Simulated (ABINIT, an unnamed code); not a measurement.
Two runs on GaN (F-43m).

```xyz
2
Lattice="0.0000 2.2535 2.2535 2.2535 0.0000 2.2535 2.2535 2.2535 0.0000" Properties=species:S:1:pos:R:3 pbc="T T T"
Ga    0.0000    0.0000    0.0000
N     3.3803    3.3803    3.3803
```

The cell and positions are those that the Materials Project relaxed with its own functionals (PBE, PBE+U or r2SCAN), kept fixed. This is not the form that GaN usually takes at ambient conditions.

The first (ABINIT, G0W0 on LDA, norm-conserving files, 4×4×4 mesh, 36 bands, screening to 141.5 eV, Godby-Needs plasmon pole) moved the gap on the mesh from 1.77 eV to 2.25 eV.

Q: What gap does the second give (ABINIT, G0W0 on LDA, norm-conserving files, 4×4×4 mesh, 36 bands, screening to 141.5 eV, Hybertsen-Louie plasmon pole)?

2.32 eV, that is +0.08 eV from the first. These two treatments agree here; that need not hold for other pole counts or grids.

In the G0W0 run levels were corrected at 1 k point alone, so a gap called «on the mesh» is the least over those, and an edge elsewhere would be missed.

The 4×4×4 mesh is coarse for this cell, which bears on the long-range parts of exchange and screening.

Measured cost of this study's runs, whether or not they are used above (ABINIT, LDA, GaN, 2 atoms, cutoff 36 Ha), all on 1 thread of Arm Neoverse V1, shared host:

| run | k-mesh | bands | screening cutoff | frequencies | runs | wall time |
| --- | --- | --- | --- | --- | --- | --- |
| SCF | 8×8×8 | – | – | – | 1 | 23 s |
| states at fixed density | 4×4×4 | 83 | – | – | 1 | 26 s |
| screening | 4×4×4 | 36 | 5.2 Ha | plasmon pole | 1 | 11 s |
| G0W0 self-energy | 4×4×4 | 36 | 5.2 Ha | plasmon pole | 2 | 3.3 to 3.5 s each |

Each time is that of one step. Some steps read the files of earlier runs, which need not all be listed here.

[Paths, hosts, dates, memory and timing lines, banners, echoed tables and standing remarks are left out of the program output.]

[Logs are printed without paths, hosts, clocks, repeated set-up lines and the standing remarks that a program may print on its own settings, such as how far it seeks lower states.]

[Runs of the session that timed out or met a known fault of the program may be left out.]

[Hosts, paths, dates, database ids (printed as entryN), source tags and the programs' standing remarks are cut or masked in the printed files.]

[G0W0 gaps are taken among the corrected bands and points alone; a level outside them can change the order at an edge.]

[Where the unnamed code stands beside ABINIT at settings called matched, ABINIT's density can come from a denser mesh and the files from another edition; pairs whose starting gaps differed by over 0.03 eV were left out, so agreement reads better than it is.]
